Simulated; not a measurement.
## Screening in ZnSb (Pbca)

Wanted: ε∞ of ZnSb (Pbca) from perturbation theory, a sum over states and the RPA step of G0W0, with cost.

Program: an electronic-structure code. Level of theory: linear response on r2SCAN, plane waves, PAW. Results are calculated unless marked as measured.

In doubt: the program warns that the response may not be converged on this k-mesh (step 2), which bears on dielectric and field responses.

### Step 1. Starting point

Symmetry: Pbca, No. 61, orthorhombic system. Conventional cell: a = 6.218 Å, b = 7.741 Å, c = 8.115 Å, α = 90.00°, β = 90.00°, γ = 90.00°. Nearest to Zn lie 4 Sb at 2.64 to 2.94 Å and 1 Zn at 2.82 Å. Nearest to Sb lie 4 Zn at 2.64 to 2.94 Å and 1 Sb at 2.81 Å. Farther neighbours are not listed.

The cell and positions come from the Crystallography Open Database and are kept as given unless a step says otherwise. Spin-orbit coupling is left out unless a step names it. The default PAW set here is soft_2. Its files were made with PBE.

### Step 2. Response to a homogeneous field

ε∞ sets how strongly the crystal screens. Perturbation theory gives it with local fields and without a sum over empty bands.

This step: dielectric response by perturbation theory, r2SCAN, plane waves, PAW.

Input file input.yaml:

```yaml
crystal:
  lattice:
    - [6.218, 0.0, 0.0]
    - [0.0, 7.741, 0.0]
    - [0.0, 0.0, 8.115]
  atoms:
    - { symbol: Zn, position: [0.4539, 0.1115, 0.8673] }
    - { symbol: Zn, position: [0.0461, 0.8885, 0.3673] }
    - { symbol: Zn, position: [0.9539, 0.3885, 0.1327] }
    - { symbol: Zn, position: [0.5461, 0.6115, 0.6327] }
    - { symbol: Zn, position: [0.5461, 0.8885, 0.1327] }
    - { symbol: Zn, position: [0.9539, 0.1115, 0.6327] }
    - { symbol: Zn, position: [0.0461, 0.6115, 0.8673] }
    - { symbol: Zn, position: [0.4539, 0.3885, 0.3673] }
    - { symbol: Sb, position: [0.142, 0.0841, 0.1083] }
    - { symbol: Sb, position: [0.358, 0.9159, 0.6083] }
    - { symbol: Sb, position: [0.642, 0.4159, 0.8917] }
    - { symbol: Sb, position: [0.858, 0.5841, 0.3917] }
    - { symbol: Sb, position: [0.858, 0.9159, 0.8917] }
    - { symbol: Sb, position: [0.642, 0.0841, 0.3917] }
    - { symbol: Sb, position: [0.358, 0.5841, 0.1083] }
    - { symbol: Sb, position: [0.142, 0.4159, 0.6083] }
kpoints:
  mp_grid: { grid: [4, 4, 4] }
hamiltonian:
  xc: r2scan
scf:
  occupations: { method: fixed }
dielectric: {}
```

The run is started by

```
> dft run input.yaml --threads 24 --pin off --max-ram 82944MiB --backend cuda --events-out ev --progress --plain --runs-dir out --devices 1 --max-vram 78GiB
```

Numbers of over 12 decimals in the logs are rounded to 6 here.

The program printed:

```text
GPUs: using 1 of 1 available (devices: 1).
Engine: dft, aarch64-unknown-linux-gnu
Pseudopotentials: kind: paw
Pseudopotential: Zn, paw, valence charge 12, recommended cutoff 500 eV (meta_gga), Zn.paw
Pseudopotential: Sb, paw, valence charge 15, recommended cutoff 500 eV (meta_gga), Sb.paw
Functional definition: r2SCAN
  parameter k0 = 0.174
  parameter k1 = 0.065
  parameter a1 = 4.9479
  exchange = r2scan_x(k0 = k0, k1 = k1, a1 = a1)
  correlation = r2scan_c
concurrent solve slots: 18 of 24 are kept, ahead of what memory takes: no pass of the eigensolver takes more rounds on 18
[...]
Crystal: 16 atoms, lattice volume = 390.604 Å³
Basis set: ecut = 500 eV, 9939 PW (Γ), exchange–correlation on 192×240×240 points (64 copies of the dense FFT grid, shifted against one another)
Bands: 130, of which v1, the nominal top of the filled ones, is band 108 counted from 1 (107 counted from 0)
Symmetry: 8 space group operations
k-points: 36 of 64 (irreducible under 1 space group operation, time reversal used)
Non-local potential: Zn, projectors of the file, l = 0: 2, l = 1: 2, l = 2: 3, l = 3: 1
Non-local potential: Sb, projectors of the file, l = 0: 2, l = 1: 2, l = 2: 2, l = 3: 2
PAW form: soft (Blöchl's): semilocal exchange-correlation on the pseudo side does not see the compensation charge
PAW frozen core: Zn, regenerated for the run's functional (the file was generated under x = pbe(κ = 0.804, μ = 0.219515), c = pbe(β = 0.066725))
PAW frozen core: Sb, regenerated for the run's functional (the file was generated under x = pbe(κ = 0.804, μ = 0.219515), c = pbe(β = 0.066725))
PAW one-centre angular grid: Zn, 590 points (default); XC on 261 of its mesh's 2673 points in the sphere
PAW one-centre angular grid: Sb, 590 points (default); XC on 160 Gauss nodes
Initial density: superposition of atomic densities (neutral atoms: chi_scale 0, normalization atom), corrected by the library's trained network
Initial wavefunctions: pseudopotential atomic-orbital guess
[...]
Functional: x = r2scan, c = r2scan; τ floored in thin density (d = 2e-4 eV/Å³)
SCF iter   1: F=—  HF=-78599.436550 eV  |F-HF|=—  |Δ(HF+E_count)|=         —  Δρ=1.38e-2  dr2=3.92e-1  dr2_τ=1.99e-2  ethr=1.77e-3  ⟨swp⟩=5.0  Hψ=16110  notcnv=0  defer=696
preconditioner: auto → Resta (q_TF=auto, 2.472 Å⁻¹)  ε∞=5.6  [insulator: Δε(μ)=0.574 eV  Ē_g=10.235 eV  n_scr=100 (ndim 8)  ℏωp=21.9 eV  f_vac=0.007  ε∞_Penn≈5.6]
SCF iter   2: F=—  HF=-78599.428416 eV  |F-HF|=—  |Δ(HF+E_count)|=   8.13e-3  Δρ=2.19e-3  dr2=1.06e-2  dr2_τ=1.58e-3  ethr=1.82e-4  ⟨swp⟩=2.1  Hψ=7813  notcnv=0  defer=692
[...]
SCF iter  11: F=-78599.414722 eV  HF=-78599.414722 eV  |F-HF|=2.91e-11  |Δ(HF+E_count)|=    0.00e0  Δρ=8.75e-8  dr2=1.69e-11  dr2_τ=2.98e-13  ethr=1.00e-12  ⟨swp⟩=12.6  Hψ=22637  notcnv=0
SCF 1 converged in 11 iterations: F = -78599.414722 eV  dr2 = 1.69e-11
  greatest PAW one-centre occupation: 0.993 electrons in one spin orbital (limit 2), on the Sb atom at site 13 (counted from 0), in its partial waves of l = 2
the response reads at least the filled bands of the reference SCF and the lowest empty band at each k-point, and that SCF's band table does not vouch for those bands. The notice of the band table in this run's record says why
[...]
DFPT response loops at Γ: preconditioner auto → Resta (q_TF=auto, 2.472 Å⁻¹)  ε∞=10.1 (no band partly filled); β = 1.00, the filter's whole step (`scf.mixing.beta` (0.50) is not read by the response loops at its default; to damp them type it under 1.00, their step now; it binds the ground state too); Broyden in place of MSR1
── the response to a field inside a basis, on 10×8×8 k-points: an SCF that follows is theirs, and a resumed run solves both again ──
[...]
Bands: 109, of which v1, the nominal top of the filled ones, is band 108 counted from 1 (107 counted from 0)
k-points: 80 of 640
[...]
Eigensolver: Dense (80 Hₖ)
SCF iter   1: F=—  HF=-78599.087796 eV  |F-HF|=—  |Δ(HF+E_count)|=         —  Δρ=5.04e-4  dr2=3.80e-4  dr2_τ=8.11e-5  ethr=1.00e-1
preconditioner: auto → Resta (q_TF=auto, 2.472 Å⁻¹)  ε∞=9.7  [insulator: Δε(μ)=0.532 eV  Ē_g=7.419 eV  n_scr=100 (ndim 8)  ℏωp=21.9 eV  f_vac=0.008  ε∞_Penn≈9.7]
[...]
SCF 1 converged in 6 iterations: F = -78599.086819 eV  dr2 = 3.77e-8
[...]
SCF converged after 11 iterations
[...]
k-point 35: bands = ["-20.7483", "-20.7483", "-20.7483", "-20.7483", "-20.6361", "-20.6361", "-20.6361", "-20.6361", "-20.6181", "-20.6181", "-20.6181", "-20.6181", "-20.5625", "-20.5625", "-20.5625", "-20.5625", "-20.5480", "-20.5480", "-20.5480", "-20.5480", "-20.5415", "-20.5415", "-20.5415", "-20.5415", "-20.5386", "-20.5386", "-20.5386", "-20.5386", "-20.5306", "-20.5306", "-20.5306", "-20.5306", "-20.5253", " [...]
--- Dielectric response (ions clamped): 3 representative field directions + reference, inside a basis on a mesh of 640 k-points (Σ response iterations 18) ---
  ε∞ (high-frequency dielectric tensor):
       24.361302     0.000000     0.000000
        0.000000    19.999485     0.000000
        0.000000     0.000000    20.946467
  Born effective charges Z* (e; rows j = field, columns β = displacement):
    site 0:
         2.13660    0.28544   -0.30599
         0.22920    1.95090    0.21703
        -0.33543    0.52893    2.10216
    site 1:
         2.13660    0.28544    0.30599
         0.22920    1.95090   -0.21703
         0.33543   -0.52893    2.10216
    site 2:
         2.13660   -0.28544    0.30599
        -0.22920    1.95090    0.21703
         0.33543    0.52893    2.10216
    site 3:
         2.13660   -0.28544   -0.30599
        -0.22920    1.95090   -0.21703
        -0.33543   -0.52893    2.10216
    site 4:
         2.13660    0.28544   -0.30599
         0.22920    1.95090    0.21703
        -0.33543    0.52893    2.10216
    site 5:
         2.13660    0.28544    0.30599
         0.22920    1.95090   -0.21703
         0.33543   -0.52893    2.10216
    site 6:
         2.13660   -0.28544    0.30599
        -0.22920    1.95090    0.21703
         0.33543    0.52893    2.10216
    site 7:
         2.13660   -0.28544   -0.30599
        -0.22920    1.95090   -0.21703
        -0.33543   -0.52893    2.10216
    site 8:
        -2.13660    0.46674    0.57754
         0.44142   -1.95090    0.40781
         0.68986    0.72652   -2.10216
    site 9:
        -2.13660    0.46674   -0.57754
         0.44142   -1.95090   -0.40781
        -0.68986   -0.72652   -2.10216
    site 10:
        -2.13660   -0.46674   -0.57754
        -0.44142   -1.95090    0.40781
        -0.68986    0.72652   -2.10216
    site 11:
        -2.13660   -0.46674    0.57754
        -0.44142   -1.95090   -0.40781
         0.68986   -0.72652   -2.10216
    site 12:
        -2.13660    0.46674    0.57754
         0.44142   -1.95090    0.40781
         0.68986    0.72652   -2.10216
    site 13:
        -2.13660    0.46674   -0.57754
         0.44142   -1.95090   -0.40781
        -0.68986   -0.72652   -2.10216
    site 14:
        -2.13660   -0.46674   -0.57754
        -0.44142   -1.95090    0.40781
        -0.68986    0.72652   -2.10216
    site 15:
        -2.13660   -0.46674    0.57754
        -0.44142   -1.95090   -0.40781
         0.68986   -0.72652   -2.10216
  Z* charge neutrality: 1.206e-1 e pre-enforcement
  solved inside a basis spanned on kpoints, on 10×8×8 k-points, which do not settle them: ε∞ is read to err by 1.2e0, Z* by 1.5e-1 e (field_mesh: kpoints solves on kpoints); Z* is corrected for what the basis lacks
```

Run time: 52 s. Hardware: 1 × NVIDIA GB200 (shared by 2 runs) with 24 threads of Arm Neoverse V2, shared host; peak memory 17 GiB; 11 min of CPU time.

Numbers from this step:

```
stated error of ε∞ : 1.2
```

One over ε∞ averages 0.05, well under the quarter of exact exchange in PBE0, which by this rule of thumb may open the gap too far.

High-frequency dielectric tensor:

```
24.36  0.00  0.00
 0.00 20.00  0.00
 0.00  0.00 20.95
```

Born effective charge (e), principal values of the symmetric part by kind of site:

```tsv
atom	atoms with these values	low	middle	high	mean
Zn1	8	1.42	2.31	2.46	2.06
Sb9	8	-2.77	-2.47	-0.96	-2.06
```

In full for Zn1:

```
 2.14  0.29 -0.31
 0.23  1.95  0.22
-0.34  0.53  2.10
```

### Step 3. Independent-particle spectrum

The independent-particle spectrum shows where the oscillator strength lies, before excitons and local fields.

This step: independent-particle optics on r2SCAN, plane waves, PAW.

Edit input.yaml of step 2 so:

```diff
@@ -28,2 +28,4 @@
   occupations: { method: fixed }
-dielectric: {}
+  n_extra_bands: 267
+output:
+  optics: { e_range: [0, 25], de: 0.1, sigma: 0.2 }
```

The program printed:

```text
[...]
GPUs: using 1 of 1 available (devices: 1).
[...]
Crystal: 16 atoms, lattice volume = 390.604 Å³
Basis set: ecut = 500 eV, 9939 PW (Γ), exchange–correlation on 192×240×240 points (64 copies of the dense FFT grid, shifted against one another)
Bands: 375, of which v1, the nominal top of the filled ones, is band 108 counted from 1 (107 counted from 0)
[... 1 set-up line as in the run before ...]
[...]
k-points: 27 of 64
[...]
SCF iter   1: F=—  HF=-78599.433197 eV  |F-HF|=—  |Δ(HF+E_count)|=         —  Δρ=1.38e-2  dr2=3.94e-1  dr2_τ=2.01e-2  ethr=1.77e-3  ⟨swp⟩=5.0  Hψ=35230  notcnv=0  defer=7127
[...]
SCF iter   6: F=—  HF=-78599.414722 eV  |F-HF|=—  |Δ(HF+E_count)|=   1.19e-3  Δρ=2.55e-5  dr2=2.49e-6  dr2_τ=8.67e-8  ethr=8.07e-9  ⟨swp⟩=2.0  Hψ=4918  notcnv=0  defer=7043
[...]
SCF iter   9: F=—  HF=-78599.414722 eV  |F-HF|=—  |Δ(HF+E_count)|=   8.29e-9  Δρ=3.89e-7  dr2=5.69e-10  dr2_τ=4.59e-11  ethr=5.45e-12  ⟨swp⟩=2.0  Hψ=4918  notcnv=0  defer=7043
[...]
SCF iter  11: F=-78599.414722 eV  HF=-78599.414722 eV  |F-HF|=1.46e-11  |Δ(HF+E_count)|=  1.46e-11  Δρ=3.59e-8  dr2=3.06e-12  dr2_τ=7.57e-14  ethr=1.00e-12  ⟨swp⟩=15.8  Hψ=85064  notcnv=0
SCF 1 converged in 11 iterations: F = -78599.414722 eV  dr2 = 3.06e-12
[...]
SCF converged after 11 iterations
[...]
```

Wall time 51 s (1 × NVIDIA GB200 (shared by 2 runs) with 24 threads); peak memory 12 GiB.

This step gave:

| Item | Value |
| --- | --- |
| ε∞ without local fields (xx, yy, zz) | 24.23, 20.13, 21.25 |
| electrons in the f-sum (xx, yy, zz) | 148.1, 147.8, 147.8 |
| bands in the explicit sum (the static value is completed to all bands) | 375 |

The sum gives ε∞ = 24.23, 20.13 and 21.25 without local fields.

Independent particles, no local fields, Gaussian width 0.2 eV. Table of ε₂ by photon energy; read off at these points:

```tsv
photon energy (eV)	xx	yy	zz
0.00	0	0	0
0.50	0.00396	0.0143	0.0853
1.00	0.656	2.23	6.24
1.50	10.1	10.8	11.3
2.00	48.9	23.7	20.5
2.10	51.1	25.5	24.0
2.40	45.6	26.4	28.8
2.50	42.5	27.5	28.3
2.70	34.9	28.7	27.5
3.00	26.8	26.5	26.4
3.50	20.5	22.1	21.7
4.00	11.0	14.1	14.7
4.50	8.84	10.6	12.2
5.00	6.80	8.25	8.61
5.50	5.18	6.50	6.36
6.00	3.64	5.29	4.65
6.50	2.84	4.20	3.78
7.00	2.19	3.09	2.95
7.50	1.78	2.33	2.16
8.00	1.33	1.70	1.74
8.50	1.30	1.51	1.50
9.00	1.14	1.35	1.32
9.50	0.988	1.21	1.11
10.00	0.839	1.02	0.942
10.50	0.748	0.912	0.807
11.00	0.687	0.765	0.696
11.50	0.614	0.678	0.615
12.00	0.600	0.631	0.643
12.50	0.558	0.572	0.539
13.00	0.537	0.525	0.499
13.50	0.465	0.452	0.459
14.00	0.399	0.417	0.430
14.50	0.374	0.383	0.398
15.00	0.356	0.358	0.360
15.50	0.336	0.328	0.329
16.00	0.326	0.300	0.328
16.50	0.312	0.297	0.309
17.00	0.274	0.261	0.270
17.50	0.249	0.245	0.255
18.00	0.229	0.234	0.250
18.50	0.236	0.239	0.250
19.00	0.219	0.222	0.234
19.50	0.207	0.200	0.212
20.00	0.208	0.191	0.201
20.50	0.202	0.193	0.194
21.00	0.195	0.191	0.190
21.50	0.192	0.185	0.187
22.00	0.189	0.183	0.178
22.50	0.181	0.175	0.170
23.00	0.167	0.165	0.161
23.50	0.157	0.154	0.152
24.00	0.147	0.145	0.144
24.50	0.143	0.146	0.142
25.00	0.134	0.140	0.132
```

Independent particles, no local fields, Gaussian width 0.2 eV. Loss function against photon energy; read off at these points:

```tsv
photon energy (eV)	xx	yy	zz
0.0	0	0	0
1.0	7.0e-4	0.00347	0.00907
2.0	0.0137	0.0199	0.0182
3.0	0.0345	0.0372	0.0373
4.0	0.0481	0.0582	0.0589
5.0	0.0725	0.0831	0.0723
6.0	0.0925	0.108	0.100
7.0	0.132	0.129	0.127
8.0	0.185	0.171	0.182
9.0	0.281	0.269	0.255
10.0	0.425	0.385	0.363
11.0	0.685	0.568	0.577
12.0	1.10	0.892	0.948
13.0	1.52	1.36	1.51
14.0	2.38	2.20	2.21
14.7	2.80	2.73	2.65
15.0	2.65	2.77	2.74
15.3	2.59	2.80	2.76
15.6	2.53	2.88	2.66
16.0	2.23	2.54	2.31
17.0	1.87	1.95	1.90
18.0	1.18	1.22	1.23
19.0	0.884	0.959	0.984
20.0	0.662	0.654	0.705
21.0	0.541	0.540	0.549
22.0	0.464	0.458	0.456
23.0	0.383	0.379	0.370
24.0	0.304	0.297	0.296
25.0	0.252	0.261	0.247
```

### Step 4. RPA screening from the G0W0 run

Now the one-shot GW correction: screening in the RPA, then the self-energy of the levels asked for.

This step: G0W0 on r2SCAN, plane waves, PAW.

Edit input.yaml of step 3 so:

```diff
@@ -23,3 +23,3 @@
 kpoints:
-  mp_grid: { grid: [4, 4, 4] }
+  mp_grid: { grid: [2, 2, 2] }
 hamiltonian:
@@ -28,4 +28,7 @@
   occupations: { method: fixed }
-  n_extra_bands: 267
-output:
-  optics: { e_range: [0, 25], de: 0.1, sigma: 0.2 }
+gw:
+  n_empty_bands: 886
+  ecut_chi: 100.0
+  qp_bands: [v4, c4]
+  qp_kpoints: band_edges
+  screening: { model: contour_deformation }
```

The program printed:

```text
GPUs: using 1 of 1 available (devices: 1).
[...]
Crystal: 16 atoms, lattice volume = 390.604 Å³
Basis set: ecut = 500 eV, 9939 PW (Γ), exchange–correlation on 192×240×240 points (64 copies of the dense FFT grid, shifted against one another)
Bands: 130, of which v1, the nominal top of the filled ones, is band 108 counted from 1 (107 counted from 0)
[... 1 set-up line as in the run before ...]
[...]
k-points: 8
[...]
7   107      7.9630   -15.4752     1.2683   -13.9955  0.7588     7.7505     7.7516  root *
     7   108      7.9630   -15.4752     1.2683   -13.9955  0.7588     7.7505     7.7516  root *
     7   109      9.9277    -9.2051    -3.5179   -12.7112  0.7713     9.9158     9.9158  root *
     7   110      9.9277    -9.2051    -3.5179   -12.7112  0.7713     9.9158     9.9158  root *
     7   111      9.9277    -9.2051    -3.5179   -12.7112  0.7713     9.9158     9.9158  root *
     7   112      9.9277    -9.2051    -3.5179   -12.7112  0.7713     9.9158     9.9158  root *
[key lines of the parts left out:]
SCF converged after 8 iterations
```

Elapsed: 18 s, on 1 × NVIDIA GB200 (shared by 2 runs) with 24 threads; peak memory 5.3 GiB; 60 s of CPU time.

This step gave:

```yaml
bands_summed: 994
rpa_eps_infinity_on_this_mesh_eigenvalues: 30.96, 33.65, 45.69
plane_waves_in_the_screening_matrix: 883
g0w0_gap_on_the_mesh: 0.7622 eV
k_of_the_valence_top: -0.5, 0, 0
k_of_the_conduction_bottom: 0, 0, -0.5
starting_gap_on_the_mesh: 0.6316 eV
least_direct_g0w0_gap_on_the_computed_points: 1.038 eV
```

The gap on the mesh goes from 0.63 eV to 0.76 eV, a correction of +0.13 eV, though a band edge has moved to another state.

Mean over the mesh in bins of 0.25 1/Å. The static inverse dielectric function, diagonal by length of q+G:

```tsv
length of q+G (Å⁻¹)	static inverse dielectric function, diagonal
0.48	0.133
0.74	0.217
1.02	0.305
1.28	0.395
1.54	0.477
1.74	0.535
2.01	0.607
2.26	0.665
2.52	0.717
2.75	0.759
3.00	0.799
3.25	0.837
3.50	0.871
3.75	0.897
4.00	0.918
4.25	0.935
4.51	0.949
4.75	0.960
5.00	0.969
```

### Step 5. The values together

Times are wall times on 1 × NVIDIA GB200 (shared by 2 runs) with 24 threads of Arm Neoverse V2, shared host, good to a factor of about two.

```tsv
method	mesh	ε∞, low	middle	high	mean	time
perturbation theory (local fields and xc kernel)	4×4×4 (response on 640 points)	20.00	20.95	24.36	21.77	52 s
sum over states (no local fields)	4×4×4	20.13	21.25	24.23	21.87	51 s
RPA with local fields, on the GW mesh	2×2×2	30.96	33.65	45.69	36.77	18 s
```

### Step 6. Summary of results

- perturbation theory (local fields and xc kernel): 20.00, 20.95, 24.36
- sum over states (no local fields): 20.13, 21.25, 24.23
- RPA with local fields, on the GW mesh: 30.96, 33.65, 45.69

**Reading.** Mean Born effective charge: Zn1 2.06, Sb9 -2.06 e. The ε₂ (xx) has its highest peak at 2.1 eV. The loss function (xx) has its highest peak at 14.7 eV. The sum without local fields gives 21.87 in the mean against 21.77 by perturbation theory; local fields lower ε∞ and the xc kernel gives part of it back, though the sum also carries the error of its own mesh. The RPA values on the 2×2×2 mesh average 1.69 times those of perturbation theory (means 36.77 and 21.77, which can hide unlike anisotropies). Without the xc kernel RPA should lie a little lower; it lies higher here. Perturbation theory sums its response on a denser mesh of its own, so the coarser sum of the GW run is the likely cause. r2SCAN usually puts the gap too low, which tends to raise ε∞. Ions are clamped, so the lattice part of the static constant is not in these numbers.

[Paths, hosts, dates, memory and timing lines, banners, echoed tables and standing remarks are left out of the program output.]

[Logs are printed without paths, hosts, clocks, repeated set-up lines and the standing remarks that a program may print on its own settings, such as how far it seeks lower states.]

[Runs of the session that timed out or met a known fault of the program may be left out.]

[Cells called generated may have been cut or substituted from an entry of the Crystallography Open Database or the Materials Project.]

[Hosts, paths, dates, database ids (printed as entryN), source tags and the programs' standing remarks are cut or masked in the printed files.]
